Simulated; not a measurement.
# SiC (Moissanite 3C, F-43m): gap on mesh against volume, fitted and tested on a withheld row

System: SiC (Moissanite 3C, F-43m), 1 C and 1 Si in the cell. From the study “SiC (Moissanite 3C, F-43m): zone-centre modes under pressure”.

Method: DFT PBE, scalar-relativistic, plane waves, PAW; PAW set soft_1. Settings shared by all rows: cutoff 420 eV. Only the zone centre was solved, so an instability at another wavevector cannot show here.

Each row is one cell with its response, relaxed at fixed volume as far as symmetry leaves anything free; energies are extrapolated to zero smearing, and E0 is that at rest; shape and atoms are relaxed in each cell where symmetry leaves them free.

Computed values, one withheld:

| volume (Å³/atom) | gap on mesh (eV) |
| --- | --- |
| 9.4513 | 1.2707 |
| 9.6613 | 1.2931 |
| 9.8713 | 1.3152 |
| 10.081 | 1.3358 |
| 10.291 | ? |
| 10.396 | 1.3644 |
| 10.501 | 1.3735 |
| 10.711 | 1.3908 |
| 10.921 | 1.4072 |
| 11.131 | 1.4228 |

Q: Choose a law, fit it, and give the withheld gap on mesh (volume = 10.291 Å³/atom).

**Law.** While the same band edges bound the gap, it moves smoothly with the deformation; a parabola in u = ln(V/10.396) holds the slope and its change. In symbols, E_g = c0 + c1 u + c2 u², with gap on mesh in eV.

**Fit.** Least squares on 9 rows gives c0 = 1.3644, c1 = 0.909289 and c2 = -0.80002.

| volume (Å³/atom) | u | computed | fit | computed − fit |
| --- | --- | --- | --- | --- |
| 9.4513 | -0.095269 | 1.2707 | 1.27051 | 0.00019 |
| 9.6613 | -0.073293 | 1.2931 | 1.29346 | -0.00036 |
| 9.8713 | -0.05179 | 1.3152 | 1.31516 | 0.00004 |
| 10.081 | -0.030769 | 1.3358 | 1.33567 | 0.00013 |
| 10.396 | 0 | 1.3644 | 1.36440 | 0.00000 |
| 10.501 | 0.010049 | 1.3735 | 1.37346 | 0.00004 |
| 10.711 | 0.02985 | 1.3908 | 1.39083 | -0.00003 |
| 10.921 | 0.049266 | 1.4072 | 1.40726 | -0.00006 |
| 11.131 | 0.068313 | 1.4228 | 1.42278 | 0.00002 |

The slope at u = 0 is 0.909 eV per unit of ln V, the volume deformation potential of the gap.

**Prediction.** At volume = 10.291 Å³/atom, u = -0.010151, so the law predicts 1.35509 eV. The computed value is 1.3552 eV, 0.00011 above the prediction (under 0.1 % of it). The row lies between fitted rows, so this is an interpolation. The miss is smaller than the rms residual of the fit, 0.00015.

Wall times in the study that this comes from, which may hold more runs than are used here (PBE, SiC, 2 atoms, cutoff 420 eV), all on 4 threads of Intel Xeon at 2.60GHz (Ice Lake), shared host:

| run | k-mesh | runs | wall time |
| --- | --- | --- | --- |
| cell relaxation | 10×10×10 | 1 | 2.1 s |
| cell relaxation | 12×12×12 | 1 | 0.91 s |
| DFPT phonons and Raman tensors | 12×12×12 | 1 | 29 s |
| SCF | 12×12×12 | 9 | 0.45 to 0.53 s each |
| DFPT phonons | 12×12×12 | 9 | 8 to 9.3 s each |

[Hosts, paths, dates, database ids (printed as entryN), source tags and the programs' standing remarks are cut or masked in the printed files.]
